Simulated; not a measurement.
# The substitutional impurity Ca_Zn in ZnS (F-43m) at charge 0, part 2 of 2

One charge state (0) of a substitutional impurity in ZnS (F-43m), run in a cell of 54 host atoms with 1 Zn taken out and 1 Ca put in.

Plane-wave PAW DFT, r2SCAN; relaxation and single points of a defect supercell.

So far: The starting structure; Relaxation, r2SCAN.

## 3. Levels and charges at this geometry

Level of this step: plane-wave PAW DFT, r2SCAN; single point of a neutral defect supercell on the structure relaxed with r2SCAN; PAW set soft_1.

The relaxed structure is kept and the sampling changed to a 2×2×2 shifted mesh. This run also reports how far each state near the gap is spread.

The sampling is now a 2×2×2 shifted mesh.

Contents of q0.point/input.yaml:

```yaml
crystal:
  checkpoint: "../q0.relax.run"
  host: checkpoint
basis:
  ecutwfc: 500
  xc_grid: 2
hamiltonian:
  xc: r2scan
  pseudopotentials: { kind: paw, paw: { folder: soft_1 } }
kpoints:
  mp_grid: { grid: [2, 2, 2], shift: [0.5, 0.5, 0.5] }
scf:
  occupations: { method: fermi_dirac, width: 0.01 }
  max_iter: 80
output:
  forces: true
  eigenvalues: true
  charged_corrections:
    epsilon: 6.09
    static_epsilon: 9.21
    defect_position: [0.666667, 0.333333, 0.666667]
  eigenstates: { localisation: true }
  populations: true
  band_densities: [{ bands: [v1, v1] }, { bands: [c1, c1] }]
  write_density: true
  write_potential: true
  volumetric_format: npy
checkpoint:
  read: "../q0.relax.run"
  write: "../q0.point.run"
  compress: false
  write_wavefunctions: false
  write_every: 100000
```

Launch:

```bash
> dft run input.yaml --threads 4 --pin off --max-ram 15073MiB --backend cpu --events-out ev --progress --plain --runs-dir out
```

Numbers of over 12 decimals in the logs are rounded to 6 here.

The log of the run:

```text
[...]
crystal.checkpoint: the structure is that of <dir>, a `relax` run, at its step 4: its result, under r2scan at a charge of 0 e; 54 atoms read, 0 with a starting moment; crystal.structure_sha256 for this input is
[...]
Crystal: 54 atoms, lattice volume = 1057.178 Å³
Basis set: ecut = 500 eV, 26813 PW (Γ), exchange–correlation on 180×180×180 points (8 copies of the dense FFT grid, shifted against one another)
Bands: 296, of which v1, the nominal top of the filled ones, is band 242 counted from 1 (241 counted from 0)
Symmetry: 1 space group operations
[...]
k-points: 4 of 8 (time reversal used)
[...]
Stability of the state it starts from, as read at its close in the unpolarized treatment: not read negative (Ritz values of 1 − χ₀K, real part plus size of imaginary part, from 1.0 to 1.2, by its mixing steps under no symmetry)
[...]
SCF iter   8: F=-112800.670145 eV  HF=-112800.670145 eV  |F-HF|=6.98e-8  |Δ(HF+E_count)|=   1.60e-8  Δρ=2.82e-6  dr2=4.94e-8  dr2_τ=7.96e-10  ethr=2.07e-11  ⟨swp⟩=20.8  Hψ=14106  notcnv=0
SCF 1 converged in 8 iterations: F = -112800.670145 eV  dr2 = 4.94e-8
[...]
SCF converged after 8 iterations
Free energy (F): -112800.670145 eV
[...]
Internal energy: -112800.670145 eV  (E = F + TS)
E sigma→0 (E₀):  -112800.670145 eV
Fermi energy:    7.230280 eV
[...]
--- Forces (eV/Å), atoms counted from 1 ---
  atom   1  Zn     0.02341962     0.03673525     0.03401847
  atom   2  S     -0.02606197     0.02490756    -0.02920104
  [... 2 atoms left out ...]
  atom   5  Zn     0.02176041     0.02316153     0.00086099
  [... 3 atoms left out ...]
  atom   9  Zn     0.02722186     0.00001702     0.02690690
  [... 12 atoms left out ...]
  atom  22  S      0.04116865     0.04618959     0.04817394
  [... 1 atom left out ...]
  atom  24  S     -0.00263238    -0.00940669     0.00644183
  [... 3 atoms left out ...]
  atom  28  S      0.00374027     0.00328434    -0.00694405
  atom  29  Zn     0.03489059     0.02656955     0.02072047
  [... 10 atoms left out ...]
  atom  40  S      0.00039076    -0.00100696    -0.00053573
  atom  41  Zn     0.03158266     0.03682841     0.02293903
  [... 3 atoms left out ...]
  atom  45  Zn     0.02191069     0.03061997     0.03141094
  [... 1 atom left out ...]
  atom  47  Ca    -0.06748462    -0.06542429    -0.06433501
  [... 7 atoms left out ...]
  max |Σ_I F_I| component: 2.71e-3 eV/Å
--- Band table (eV) ---
[...]
[... further k-points left out ...]
--- Löwdin populations: 54 sites ---
  site symbol       q [e]
     0     Zn     10.6754
     1      S      7.1329
  [... 2 atoms left out ...]
     4     Zn     10.6700
  [... 3 atoms left out ...]
     8     Zn     10.6699
  [... 12 atoms left out ...]
    21      S      7.1990
  [... 1 atom left out ...]
    23      S      7.2016
  [... 3 atoms left out ...]
    27      S      7.2013
    28     Zn     10.6703
  [... 10 atoms left out ...]
    39      S      7.2009
    40     Zn     10.6702
  [... 3 atoms left out ...]
    44     Zn     10.6701
  [... 1 atom left out ...]
    46     Ca      8.4224
  [... 7 atoms left out ...]
  spilling = 0.010803 (of n_electrons = 484.000000)
--- Band densities, each state counted as filled ---
  window                                       electrons  max residual (eV)  cut levels
  bands: [v1, v1]                               2.000000             3.5e-9           1
  bands: [c1, c1]                               2.000000             2.0e-4           0
```

Wall time 3.4 min (4 threads of Arm Neoverse V1, shared host); peak memory 7.1 GiB; 13 min of CPU time.

Reading the cycles: dr2 is the Hartree energy of the density residual (eV), the measure of convergence; HF is the Harris–Foulkes estimate of the energy, which meets the free energy F at convergence.

Under r2SCAN at a 2×2×2 shifted mesh the largest force component on this structure is 0.07 eV/Å.

From eigenstates.tsv, first k-point; energies on the run's zero. The participation number counts the atoms that a state is spread over, of 54; bands count from 0.

```
spin  band  energy (eV)  occupation  participation  largest share on  share
both   236        5.037        2.00           27.4               S24   0.10
both   237        5.178        2.00           24.8               S22   0.13
both   238        5.236        2.00           33.9               S40   0.07
both   239        5.238        2.00           33.4               S24   0.08
both   240        5.605        2.00           41.3                S4   0.04
both   241        5.606        2.00           41.3               S20   0.04
both   242        8.848        0.00           51.6               Zn3   0.03
both   243        9.547        0.00           44.7              Zn45   0.03
both   244        9.711        0.00           39.6              Zn21   0.06
both   245        9.825        0.00           48.0              Ca47   0.05
both   246        9.826        0.00           48.1              Ca47   0.05
```

Under r2SCAN at the first k-point of a 2×2×2 shifted mesh, the highest filled state is spread over 41 of 54 atoms, and the lowest empty one, 3.24 eV above it, is spread over 52 of 54 atoms.

Valence electrons by atom (Löwdin), nearest atoms first, with the excess over far atoms of the same element, which can also hold differences between inequivalent host sites (the log counts sites from 0):

```
atom  distance from the centre (Å)  electrons  excess
Ca47                          0.05      8.422       -
 S22                          2.56      7.199   0.065
 S40                          2.60      7.201   0.067
 S24                          2.61      7.202   0.068
 S28                          2.61      7.201   0.068
Zn41                          3.85     10.670  -0.005
Zn45                          3.85     10.670  -0.005
Zn29                          3.85     10.670  -0.005
```

Smooth density of the highest filled band in the ac plane at fractional y = 0.333, through the centre, with atoms of Zn and Ca within 0.45 Å of it.

Values in units of 1e-2 Å⁻³, 13 rows by 16 columns, each cell a mean:
```
0.6 0.1 0.3 0.3 0.0 1.0 0.2 0.3 0.5 0.1 0.4 0.6 0.2 0.5 0.2 0.1
0.0 0.0 0.3 0.8 0.5 0.1 0.0 0.1 0.7 0.9 0.2 0.0 0.1 0.5 0.7 0.2
0.1 0.0 0.0 0.2 0.4 0.1 0.0 0.0 0.2 0.5 0.4 0.1 0.0 0.1 0.3 0.3
0.3 0.0 0.0 0.0 0.2 0.5 0.0 0.0 0.0 0.3 0.3 0.1 0.0 0.0 0.1 0.5
1.8 0.2 0.4 0.2 0.1 1.6 0.2 0.1 0.1 0.1 0.4 0.3 0.3 0.4 0.1 0.4
0.1 0.1 0.6 1.0 0.4 0.1 0.1 0.2 0.5 0.2 0.1 0.2 0.2 0.8 0.8 0.2
0.1 0.0 0.1 0.6 0.7 0.2 0.0 0.0 0.3 0.4 0.2 0.0 0.0 0.2 0.4 0.4
0.1 0.0 0.0 0.0 0.2 0.1 0.0 0.0 0.0 0.1 0.1 0.0 0.0 0.0 0.1 0.1
2.1 0.1 0.3 0.1 0.4 2.6 0.3 0.2 0.2 0.1 1.6 0.6 0.1 0.1 0.1 1.0
0.4 0.2 0.8 0.9 0.2 0.2 0.2 0.4 0.9 0.3 0.1 0.2 0.2 0.7 0.4 0.0
0.0 0.0 0.3 1.0 1.0 0.2 0.0 0.1 0.7 0.9 0.3 0.0 0.0 0.3 0.7 0.3
0.0 0.0 0.0 0.2 0.3 0.2 0.0 0.0 0.1 0.2 0.2 0.0 0.0 0.0 0.1 0.1
0.7 0.0 0.1 0.0 0.6 2.0 0.1 0.1 0.1 0.1 1.7 0.4 0.0 0.0 0.0 0.7
```
Columns run along a (11.4 Å), rows up along c (11.4 Å). Atoms in or near the plane, at fractional coordinates: Zn at (0.00, 0.00), Zn at (0.00, 0.33), Zn at (0.00, 0.67), Zn at (0.33, 0.00), Zn at (0.33, 0.33), Zn at (0.33, 0.67), Zn at (0.67, 0.00), Zn at (0.67, 0.33), Ca at (0.67, 0.67).

Smooth density of the lowest empty band in the ac plane at fractional y = 0.333, through the centre, with atoms of Zn and Ca within 0.45 Å of it.

Ten steps, logarithmic in the rise over the least value, from '_' (0.04 × 1e-2 Å⁻³) to '@' (1.46 × 1e-2 Å⁻³), each cell a mean:
```
%%##++==--++++==::==##%%**++++++****==--==####++++====++==::--**
==++++--::++****--::++++****++====++==--==++++**++----++**++::--
--++++----++####++--++########++--------==**######++====****++--
========--==****==--++##########++==--==++**########**++--==++++
++++++========--::--++######%%####**++==++****########**++----==
++++++++============**####%%%%##########%%##############****++++
++++**++++========++****##############%%@@@@##############**++**
@@**++++====----::**@@%%**####******##%%@@@@@@%%##**********++%%
%%##++==------..__--##%%++++++++++====**@@@@@@@@%%++++++++====++
--------..::----..__::--======------::--++##%%%%##++====--------
++++====--======------==++++++++**++----==**######**++----==++++
**++++++========----====++++++******++--==**########**++----++**
****++++++++==--::::==++++++++******++--++**############**++==**
****++++++++++++====++++++++++++++++++==++**######%%######**++++
++++++++++++++++====**++****++++++++====++**################++**
@@**==============++@@%%++++++======----##@@##**##**********++%%
%%##====--------::--**%%++++==------::..==%%%%++++++==========**
--------....--==::::----======::::----..__..::====::::====--..::
========--..::--==----==++++==========--::::--====--==**##**++==
==++++++==--::::::----==++++++======--------==========++******++
==++++++++====::..::--==++++++++====::..--====++========------==
++++++++++++++==----==++++++++++++====--==++++++++++======----==
******++++++++==--++**==++****++++++==--++**++**++++====++++++**
@@****++++++====--**@@%%++++******++==--##@@%%++++++========++%%
```
Columns run along a (11.4 Å), rows up along c (11.4 Å). Atoms in or near the plane, at fractional coordinates: Zn at (0.00, 0.00), Zn at (0.00, 0.33), Zn at (0.00, 0.67), Zn at (0.33, 0.00), Zn at (0.33, 0.33), Zn at (0.33, 0.67), Zn at (0.67, 0.00), Zn at (0.67, 0.33), Ca at (0.67, 0.67).

Electrostatic potential energy in the ac plane at fractional y = 0.333, through the centre, with atoms of Zn and Ca within 0.45 Å of it. With pseudopotentials it is smooth inside the atoms' cores, unlike the true potential.

Ten even steps from '_' (-60 eV) to '@' (10 eV), each cell a mean:
```
__..==%%@@@@@@@@%%++..__::**@@@@%%@@@@%%==....--##@@@@@@@@@@**::
++++**%%@@%%####%%%%##++**##@@@@%%##%%@@%%##++**%%@@%%%%##%%@@##
@@@@@@@@@@%%##**##@@@@@@@@@@@@@@@@%%%%@@@@@@@@@@@@@@@@%%**##%%@@
@@@@@@@@@@@@@@%%%%%%@@@@@@@@@@@@@@@@@@@@@@@@@@@@@@@@@@@@%%##%%@@
@@@@@@@@@@@@@@@@@@@@@@@@@@@@@@@@@@@@@@@@@@@@@@@@@@@@@@@@@@@@@@@@
%%@@@@@@@@@@@@@@%%##%%@@@@@@@@@@@@@@%%####%%%%@@@@@@@@@@@@%%%%##
==##@@@@@@@@@@%%++----++%%@@@@@@@@@@##++::--++%%@@@@@@@@@@##==::
__::**@@@@@@@@@@++..____==%%@@@@@@@@%%++..__..++%%@@@@@@@@%%==__
____==%%@@@@@@@@%%++..__::**@@@@@@@@@@%%==..__--##@@@@@@@@@@##--
**++**%%@@%%##%%%%%%##++++##@@@@%%%%@@@@%%**++**##@@@@@@%%%%@@%%
@@@@@@@@@@@@##**##%%@@@@@@@@@@@@%%##%%@@@@@@%%%%%%@@@@@@%%##%%@@
@@@@@@@@@@@@@@%%%%%%@@@@@@@@@@@@@@%%%%%%@@@@@@@@@@@@@@@@@@%%%%@@
@@@@@@@@@@@@@@@@@@@@@@@@@@@@@@@@@@@@@@@@@@@@@@@@@@@@@@@@@@@@@@@@
@@@@@@@@@@@@@@@@%%##%%@@@@@@@@@@@@@@@@%%%%%%@@@@@@@@@@@@@@@@%%%%
==##@@@@@@@@@@%%**--::++%%@@@@@@@@@@%%++----**@@@@@@@@@@@@##==--
__::**@@@@@@@@@@**::____==%%@@@@@@@@%%==____..++@@@@@@@@@@%%--__
____==%%@@@@@@@@%%++..__::**@@@@@@@@@@##--____--##@@@@@@@@@@**::
++==++%%@@%%####%%%%##++++##@@@@%%##%%%%%%**==++##@@%%%%##%%@@##
@@%%%%@@@@%%##**##@@@@@@@@@@@@@@%%##**%%@@@@@@%%@@@@@@%%**##%%@@
@@@@@@@@@@@@@@%%%%%%@@@@@@@@@@@@@@%%%%%%@@@@@@@@@@@@@@@@%%##%%@@
@@@@@@@@@@@@@@@@@@@@@@@@@@@@@@@@@@@@@@@@@@@@@@@@@@@@@@@@@@@@@@@@
@@@@@@@@@@@@@@@@%%##%%@@@@@@@@@@@@@@@@####%%@@@@@@@@@@@@@@%%%%%%
==##@@@@@@@@@@%%++::::++%%@@@@@@@@@@%%==::::++%%@@@@@@@@@@##==::
__::##@@@@@@@@@@++..____==%%@@@@@@@@%%++____..++%%@@@@@@@@##--__
```
Columns run along a (11.4 Å; values clipped at the 3rd and 97th percentile), rows up along c (11.4 Å). Atoms in or near the plane, at fractional coordinates: Zn at (0.00, 0.00), Zn at (0.00, 0.33), Zn at (0.00, 0.67), Zn at (0.33, 0.00), Zn at (0.33, 0.33), Zn at (0.33, 0.67), Zn at (0.67, 0.00), Zn at (0.67, 0.33), Ca at (0.67, 0.67).

From the caveats of place-levels on the r2SCAN run of this state at a 2×2×2 shifted mesh, each cut to its opening words:

- charge 0: its alignment with the host at atomic sites is doubtful: the mean over the far sites moves by +0.0904 eV from their farther parts to their nearer, more than [...]

## 4. Summary of results

| Item | Value |
| --- | --- |
| charge | 0 |
| total moment | none, the run has no spin polarisation |
| energy gained in the first finished relaxation of this state as set up | 2.09 eV, from the randomly displaced start |
| largest displacement from the ideal sites | 0.28 Å |
| neighbours of Ca47 | S 2.59, S 2.59, S 2.59, S 2.61, Zn 3.82, Zn 3.82, Zn 3.83, Zn 3.86, Zn 3.86, Zn 3.86, Zn 3.87, Zn 3.87, Zn 3.87 Å |
| move of Ca47 off its site | 0.05 Å |
| highest filled state at the first k-point | spread over 41 of 54 atoms |
| lowest empty state at the first k-point | 3.24 eV above it, spread over 52 of 54 atoms |

**Reading.** At charge 0 the cell relaxes by 2.09 eV from its start (a figure that depends in part on that start) in its first finished relaxation; after the last one (r2SCAN) atoms stand up to 0.28 Å from the ideal sites; at the first k-point the highest filled state is spread over 41 of 54 atoms and the lowest empty one lies 3.24 eV above it. place-levels (r2SCAN) holds charge 0 at 0 μB, and puts (+1/0) at 0.00 eV (with band filling) and (0/−1) at 2.72 eV (with band filling) above the valence top, with a gap of 2.70 eV. The energy fell by 2.089 eV from the randomly displaced start; against the sites as typed, S24 ends farthest off, by 0.28 Å, once the mean shift is taken out. Limits: r2SCAN makes the gap too small and tends to spread out bound carriers.

[Logs are printed without paths, hosts, clocks, repeated set-up lines and the standing remarks that a program may print on its own settings, such as how far it seeks lower states.]

[Hosts, paths, dates, database ids (printed as entryN), source tags and the programs' standing remarks are cut or masked in the printed files.]

[A defect's name tells the site on which it was built; relaxed atoms can leave that site.]

[For some hosts the program warned that the k-mesh of the response run may be too coarse for force constants and the static dielectric constant; such warnings are not shown here.]
